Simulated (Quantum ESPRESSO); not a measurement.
# Fixed-spin-moment curve of SrCoO3

How stiff is the total moment of SrCoO3, and does E(M) have further minima?

Method: PBE with U = 3.5 eV on Co d (ortho-atomic projectors); plane waves with GBRV 1.5 PBE potentials, no spin-orbit coupling, in Quantum ESPRESSO 7.5.

## (1) The structure

It takes space group Pm-3m (No. 221, cubic). The conventional cell has a = 3.829 Å, b = 3.829 Å, c = 3.829 Å, α = 90.00°, β = 90.00°, γ = 90.00°. Nearest to Sr lie 12 O at 2.71 Å. Co has 6 O at 1.91 Å nearest. Nearest to O lie 2 Co at 1.91 Å and 4 Sr at 2.71 Å. Farther neighbours and most contacts between anions are not listed.

The cell comes from the Crystallography Open Database.

## (2) No moment imposed

Contents of pw.in:

```
&CONTROL
  calculation = 'scf'
  prefix = 'pwscf'
  outdir = './tmp'
  pseudo_dir = './pseudo'
  disk_io = 'nowf'
/
&SYSTEM
  ibrav = 0
  nat = 5
  ntyp = 3
  ecutwfc = 40
  ecutrho = 280
  nbnd = 33
  occupations = 'smearing'
  smearing = 'fd'
  degauss = 0.00999582
  nspin = 2
  starting_magnetization(1) = 0
  starting_magnetization(2) = 0.1765
  starting_magnetization(3) = 0
/
&ELECTRONS
  conv_thr = 1d-08
  electron_maxstep = 150
  mixing_beta = 0.3
/
ATOMIC_SPECIES
Sr     87.6200 sr_pbe_v1.uspp.F.UPF
Co     58.9332 co_pbe_v1.2.uspp.F.UPF
O      15.9990 o_pbe_v1.2.uspp.F.UPF
CELL_PARAMETERS bohr
   7.2355723586    0.0000000000    0.0000000000
   0.0000000000    7.2355723586    0.0000000000
   0.0000000000    0.0000000000    7.2355723586
ATOMIC_POSITIONS crystal
Sr      0.0000000000    0.0000000000    0.0000000000
Co      0.5000000000    0.5000000000    0.5000000000
O       0.5000000000    0.5000000000    0.0000000000
O       0.0000000000    0.5000000000    0.5000000000
O       0.5000000000    0.0000000000    0.5000000000
K_POINTS automatic
6 6 6 0 0 0
HUBBARD {ortho-atomic}
U Co-3d 3.5000
```

The run is started by

```bash
> OMP_NUM_THREADS=1 mpirun -n 2 pw.x -nk 2 -in pw.in > pw.out
```

Output:

```text
Program PWSCF v.7.5 starts

     Message from routine setup:
     using ibrav=0 with symmetry is DISCOURAGED, use correct ibrav instead

     K-points division:     npool     =       2
     Subspace diagonalization in iterative solution of the eigenvalue problem:

     G-vector sticks info
     --------------------
     sticks:   dense  smooth     PW     G-vecs:    dense   smooth      PW
     Sum        1177     673    213                30047    13037    2301

     Using Slab Decomposition

     bravais-lattice index     =            0
     lattice parameter (alat)  =       7.2356  a.u.
     unit-cell volume          =     378.8076 (a.u.)^3
     number of atoms/cell      =            5
     number of atomic types    =            3
     number of electrons       =        45.00
     number of Kohn-Sham states=           33
     kinetic-energy cutoff     =      40.0000  Ry
     charge density cutoff     =     280.0000  Ry
     scf convergence threshold =      1.0E-08
     mixing beta               =       0.3000
     number of iterations used =            8  plain     mixing
     Exchange-correlation= SLA  PW   PBE  PBE
                           (   1   4   3   4   0   0   0)
     Hubbard projectors: ortho-atomic
     Hubbard parameters of DFT+U (Dudarev formulation) in eV:
     U(Co-3d) =  3.5000

     Internal variables: lda_plus_u =T, lda_plus_u_kind = 0

     Internal variables: orbital_resolved =F, hub_pot_fix =F, apply_U = F

     celldm(1)=   7.235572  celldm(2)=   0.000000  celldm(3)=   0.000000
     celldm(4)=   0.000000  celldm(5)=   0.000000  celldm(6)=   0.000000

     crystal axes: (cart. coord. in units of alat)
               a(1) = (   1.000000   0.000000   0.000000 )
               a(2) = (   0.000000   1.000000   0.000000 )
               a(3) = (   0.000000   0.000000   1.000000 )

     reciprocal axes: (cart. coord. in units 2 pi/alat)
               b(1) = (  1.000000  0.000000  0.000000 )
               b(2) = (  0.000000  1.000000  0.000000 )
               b(3) = (  0.000000  0.000000  1.000000 )

     PseudoPot. # 1 for Sr read from file:
     sr_pbe_v1.uspp.F.UPF
     Pseudo is Ultrasoft + core correction, Zval = 10.0
     Generated by new atomic code, or converted to UPF format
     Using radial grid of  883 points,  6 beta functions with:
                l(1) =   0
                l(2) =   0
                l(3) =   1
                l(4) =   1
                l(5) =   2
                l(6) =   2
     Q(r) pseudized with  6 coefficients,  rinner =    1.400   1.400   1.400
                                                       1.400   1.400

     PseudoPot. # 2 for Co read from file:
     co_pbe_v1.2.uspp.F.UPF
     Pseudo is Ultrasoft + core correction, Zval = 17.0
     Generated by new atomic code, or converted to UPF format
     Using radial grid of  863 points,  6 beta functions with:
                l(1) =   0
                l(2) =   0
                l(3) =   1
                l(4) =   1
                l(5) =   2
                l(6) =   2
     Q(r) pseudized with  8 coefficients,  rinner =    1.200   1.200   1.200
                                                       1.200   1.200

     PseudoPot. # 3 for O  read from file:
     o_pbe_v1.2.uspp.F.UPF
     Pseudo is Ultrasoft + core correction, Zval =  6.0
     Generated by new atomic code, or converted to UPF format
     Using radial grid of  737 points,  5 beta functions with:
                l(1) =   0
                l(2) =   0
                l(3) =   1
                l(4) =   1
                l(5) =   2
     Q(r) pseudized with  8 coefficients,  rinner =    0.900   0.900   0.900
                                                       0.900   0.900

     atomic species   valence    mass     pseudopotential
     Sr               10.00    87.62000     Sr( 1.00)
     Co               17.00    58.93320     Co( 1.00)
     O                 6.00    15.99900     O ( 1.00)

     Starting magnetic structure
     atomic species   magnetization
     Sr              0.000
     Co              0.176
     O               0.000

     48 Sym. Ops., with inversion, found

   Cartesian axes

     site n.     atom                  positions (alat units)
         1        Sr     tau(   1) = (   0.0000000   0.0000000   0.0000000  )
         2        Co     tau(   2) = (   0.5000000   0.5000000   0.5000000  )
         3        O      tau(   3) = (   0.5000000   0.5000000   0.0000000  )
         4        O      tau(   4) = (   0.0000000   0.5000000   0.5000000  )
         5        O      tau(   5) = (   0.5000000   0.0000000   0.5000000  )

     number of k points=    20  Fermi-Dirac smearing, width (Ry)=  0.0100
                       cart. coord. in units 2pi/alat
        k(    1) = (   0.0000000   0.0000000   0.0000000), wk =   0.0046296
        k(    2) = (   0.0000000   0.0000000   0.1666667), wk =   0.0277778
        k(    3) = (   0.0000000   0.0000000   0.3333333), wk =   0.0277778
        k(    4) = (   0.0000000   0.0000000  -0.5000000), wk =   0.0138889
        k(    5) = (   0.0000000   0.1666667   0.1666667), wk =   0.0555556
        [... 15 further k-points ...]

     Dense  grid:    30047 G-vectors     FFT dimensions: (  40,  40,  40)

     Smooth grid:    13037 G-vectors     FFT dimensions: (  30,  30,  30)

     Check: negative core charge=   -0.000018
     Generating pointlists ...
     new r_m :   0.2917 (alat units)  2.1105 (a.u.) for type    1
     new r_m :   0.2063 (alat units)  1.4923 (a.u.) for type    2
     new r_m :   0.2063 (alat units)  1.4923 (a.u.) for type    3

     Initial potential from superposition of free atoms

     starting charge      43.9663, renormalised to      45.0000

     negative rho (up, down):  3.307E-02 3.308E-02

     STARTING HUBBARD OCCUPATIONS:

     =================== HUBBARD OCCUPATIONS ===================
     ------------------------ ATOM    2 ------------------------
     Tr[ns(  2)] (up, down, total) =   5.00000  2.00000  7.00000
     Atomic magnetic moment for atom   2 =   3.00000
     [... lines left out ...]
     Number of occupied Hubbard levels =    7.0000

     Atomic wfc used for Hubbard projectors are orthogonalized

     Starting wfcs are   38 randomized atomic wfcs

     Self-consistent Calculation

     iteration #  1     ecut=    40.00 Ry     beta= 0.30
     Davidson diagonalization with overlap
     ethr =  1.00E-02,  avg # of iterations =  3.8

     =================== HUBBARD OCCUPATIONS ===================
     ------------------------ ATOM    2 ------------------------
     Tr[ns(  2)] (up, down, total) =   4.81685  0.45080  5.26764
     Atomic magnetic moment for atom   2 =   4.36605
     [... lines left out ...]
     Number of occupied Hubbard levels =    5.2676

     negative rho (up, down):  3.286E-02 3.286E-02

     total energy              =    -464.37286063 Ry
     estimated scf accuracy    <       5.02136488 Ry

     total magnetization       =     4.71 Bohr mag/cell
     absolute magnetization    =     4.71 Bohr mag/cell

     iteration #  2     ecut=    40.00 Ry     beta= 0.30
     Davidson diagonalization with overlap
     ethr =  1.00E-02,  avg # of iterations =  2.0

     negative rho (up, down):  3.288E-02 3.288E-02

     total energy              =    -464.46600669 Ry
     estimated scf accuracy    <       7.45057905 Ry

     total magnetization       =     0.97 Bohr mag/cell
     absolute magnetization    =     0.98 Bohr mag/cell

     iteration #  3     ecut=    40.00 Ry     beta= 0.30
     Davidson diagonalization with overlap
     ethr =  1.00E-02,  avg # of iterations =  1.5

     negative rho (up, down):  3.301E-02 3.300E-02

     total energy              =    -465.40376220 Ry
     estimated scf accuracy    <       1.26199398 Ry

     total magnetization       =     4.45 Bohr mag/cell
     absolute magnetization    =     4.45 Bohr mag/cell

     [... further iterations left out ...]

     iteration # 14     ecut=    40.00 Ry     beta= 0.30
     Davidson diagonalization with overlap
     ethr =  3.70E-08,  avg # of iterations =  1.5

     negative rho (up, down):  3.383E-02 3.372E-02

     total energy              =    -465.53767623 Ry
     estimated scf accuracy    <       0.00000512 Ry

     total magnetization       =     3.09 Bohr mag/cell
     absolute magnetization    =     3.21 Bohr mag/cell

     iteration # 15     ecut=    40.00 Ry     beta= 0.30
     Davidson diagonalization with overlap
     ethr =  1.14E-08,  avg # of iterations =  1.2

     negative rho (up, down):  3.383E-02 3.372E-02

     total energy              =    -465.53767698 Ry
     estimated scf accuracy    <       0.00000017 Ry

     total magnetization       =     3.08 Bohr mag/cell
     absolute magnetization    =     3.21 Bohr mag/cell

     iteration # 16     ecut=    40.00 Ry     beta= 0.30
     Davidson diagonalization with overlap
     ethr =  3.68E-10,  avg # of iterations =  2.0

     negative rho (up, down):  3.383E-02 3.372E-02

     total energy              =    -465.53767702 Ry
     estimated scf accuracy    <       0.00000001 Ry

     total magnetization       =     3.08 Bohr mag/cell
     absolute magnetization    =     3.21 Bohr mag/cell

     iteration # 17     ecut=    40.00 Ry     beta= 0.30
     Davidson diagonalization with overlap
     ethr =  3.15E-11,  avg # of iterations =  2.0

     negative rho (up, down):  3.383E-02 3.372E-02

     Magnetic moment per site  (integrated on atomic sphere of radius R)
     atom   1 (R=0.292)  charge=  7.5328  magn=  0.0099
     atom   2 (R=0.206)  charge= 13.9929  magn=  2.3350
     atom   3 (R=0.206)  charge=  5.2466  magn=  0.1760
     atom   4 (R=0.206)  charge=  5.2466  magn=  0.1760
     atom   5 (R=0.206)  charge=  5.2466  magn=  0.1760

     End of self-consistent calculation

     =================== HUBBARD OCCUPATIONS ===================
     ------------------------ ATOM    2 ------------------------
     Tr[ns(  2)] (up, down, total) =   4.71461  2.34678  7.06139
     Atomic magnetic moment for atom   2 =   2.36783
     [... lines left out ...]
     Number of occupied Hubbard levels =    7.0614

     [... lines left out ...]
     the Fermi energy is    10.5516 ev

!    total energy              =    -465.53767703 Ry
     estimated scf accuracy    <          4.7E-09 Ry
     smearing contrib. (-TS)   =      -0.01317768 Ry
     internal energy E=F+TS    =    -465.52449935 Ry

     The total energy is F=E-TS. E is the sum of the following terms:
     one-electron contribution =    -262.16999752 Ry
     hartree contribution      =     156.40382236 Ry
     xc contribution           =     -72.87830249 Ry
     ewald contribution        =    -287.05926041 Ry
     Hubbard energy            =       0.17923872 Ry

     total magnetization       =     3.08 Bohr mag/cell
     absolute magnetization    =     3.21 Bohr mag/cell

     convergence has been achieved in  17 iterations

=------------------------------------------------------------------------------=
   JOB DONE.
=------------------------------------------------------------------------------=
```

Run time: 14 s. Hardware: 2 MPI ranks of AMD EPYC 9R45, shared host; peak memory 0.32 GiB; 27 s of CPU time.

Spin moment in the atom's sphere by atom:

```csv
atom,spin moment in the atom's sphere (μB)
Sr1,0.01
Co2,2.33
O3,0.18
O4,0.18
O5,0.18
```

Numbers from this step:

```yaml
smearing_term_ts: 0.1793 eV
magnetization: 3.084 μB
absolute_magnetization: 3.207 μB
final_state: ferromagnetic
```

## (3) Moment fixed at 0 μB

The two spin channels are filled to separate Fermi energies, so that the total moment meets the target. Half of the up one less the down one is the slope dE/dM.

Edit pw.in of step 2 so:

```diff
@@ -13,3 +13,3 @@
   ecutrho = 280
-  nbnd = 33
+  nbnd = 34
   occupations = 'smearing'
@@ -19,4 +19,5 @@
   starting_magnetization(1) = 0
-  starting_magnetization(2) = 0.1765
+  starting_magnetization(2) = 0.0088
   starting_magnetization(3) = 0
+  tot_magnetization = 0
 /
```

Output:

```text
     [... lines left out ...]
Program PWSCF v.7.5 starts
     [... lines left out ...]
     number of atoms/cell      =            5
     [... lines left out ...]
     number of electrons       =        45.00 (up:  22.50, down:  22.50)
     number of Kohn-Sham states=           34
     kinetic-energy cutoff     =      40.0000  Ry
     charge density cutoff     =     280.0000  Ry
     scf convergence threshold =      1.0E-08
     [... lines left out ...]
     48 Sym. Ops., with inversion, found
     [... lines left out ...]
     number of k points=    20  Fermi-Dirac smearing, width (Ry)=  0.0100
     [... lines left out ...]
     iteration # 17     ecut=    40.00 Ry     beta= 0.30
     [... lines left out ...]
     Magnetic moment per site  (integrated on atomic sphere of radius R)
     atom   1 (R=0.292)  charge=  7.5355  magn=  0.0000
     atom   2 (R=0.206)  charge= 14.0517  magn=  0.0001
     atom   3 (R=0.206)  charge=  5.2302  magn= -0.0000
     atom   4 (R=0.206)  charge=  5.2302  magn= -0.0000
     atom   5 (R=0.206)  charge=  5.2302  magn= -0.0000
     [... lines left out ...]
     Tr[ns(  2)] (up, down, total) =   3.60988  3.60980  7.21968
     [... lines left out ...]
     the spin up/dw Fermi energies are     9.9125    9.9124 ev
!    total energy              =    -465.51937376 Ry
     estimated scf accuracy    <          2.7E-09 Ry
     smearing contrib. (-TS)   =      -0.02184534 Ry
     [... lines left out ...]
     total magnetization       =    -0.00 Bohr mag/cell
     absolute magnetization    =     0.00 Bohr mag/cell
     convergence has been achieved in  17 iterations
```

It took 14 s on 2 MPI ranks; peak memory 0.29 GiB; 27 s of CPU time.

Read from the output:

```
magnetization                                 : 0 μB
absolute magnetization                        : 0 μB
half the difference of the two Fermi energies : 0 meV
largest moment                                : 0 μB
```

## (4) Moment fixed at 0.416 μB

Edit pw.in of step 3 so:

```diff
@@ -19,5 +19,5 @@
   starting_magnetization(1) = 0
-  starting_magnetization(2) = 0.0088
+  starting_magnetization(2) = 0.0245
   starting_magnetization(3) = 0
-  tot_magnetization = 0
+  tot_magnetization = 0.416
 /
```

Output:

```text
     [... lines left out ...]
Program PWSCF v.7.5 starts
     [... lines left out ...]
     number of atoms/cell      =            5
     [... lines left out ...]
     number of electrons       =        45.00 (up:  22.71, down:  22.29)
     number of Kohn-Sham states=           34
     kinetic-energy cutoff     =      40.0000  Ry
     charge density cutoff     =     280.0000  Ry
     scf convergence threshold =      1.0E-08
     [... lines left out ...]
     48 Sym. Ops., with inversion, found
     [... lines left out ...]
     number of k points=    20  Fermi-Dirac smearing, width (Ry)=  0.0100
     [... lines left out ...]
     iteration # 18     ecut=    40.00 Ry     beta= 0.30
     [... lines left out ...]
     Magnetic moment per site  (integrated on atomic sphere of radius R)
     atom   1 (R=0.292)  charge=  7.5355  magn=  0.0003
     atom   2 (R=0.206)  charge= 14.0516  magn=  0.0926
     atom   3 (R=0.206)  charge=  5.2303  magn=  0.0948
     atom   4 (R=0.206)  charge=  5.2303  magn=  0.0948
     atom   5 (R=0.206)  charge=  5.2303  magn=  0.0948
     [... lines left out ...]
     Tr[ns(  2)] (up, down, total) =   3.65374  3.56579  7.21953
     [... lines left out ...]
     the spin up/dw Fermi energies are     9.9076    9.9445 ev
!    total energy              =    -465.51968480 Ry
     estimated scf accuracy    <          5.8E-09 Ry
     smearing contrib. (-TS)   =      -0.02106174 Ry
     [... lines left out ...]
     total magnetization       =     0.42 Bohr mag/cell
     absolute magnetization    =     0.43 Bohr mag/cell
     convergence has been achieved in  18 iterations
```

It took 14 s on 2 MPI ranks; peak memory 0.33 GiB; 28 s of CPU time.

Spin moment in the atom's sphere by atom:

```
atom  spin moment in the atom's sphere (μB)
 Sr1                                 0.0003
 Co2                                 0.0926
  O3                                 0.0948
  O4                                 0.0948
  O5                                 0.0948
```

This step gave:

```
magnetization                                 : 0.416 μB
absolute magnetization                        : 0.43 μB
half the difference of the two Fermi energies : -18.5 meV
```

[end of part 1 of 2]

[Logs and program files are shortened in this print: banners, set-up blocks, solver, clock and traceback lines can be left out without a mark of their own.]

[Logs are printed without paths, hosts, clocks, repeated set-up lines and the standing remarks that a program may print on its own settings, such as how far it seeks lower states.]

[Hosts, paths, dates, database ids (printed as entryN), source tags and the programs' standing remarks are cut or masked in the printed files.]

[Where a cell is said to come from a database of computed structures, the database is the Materials Project.]
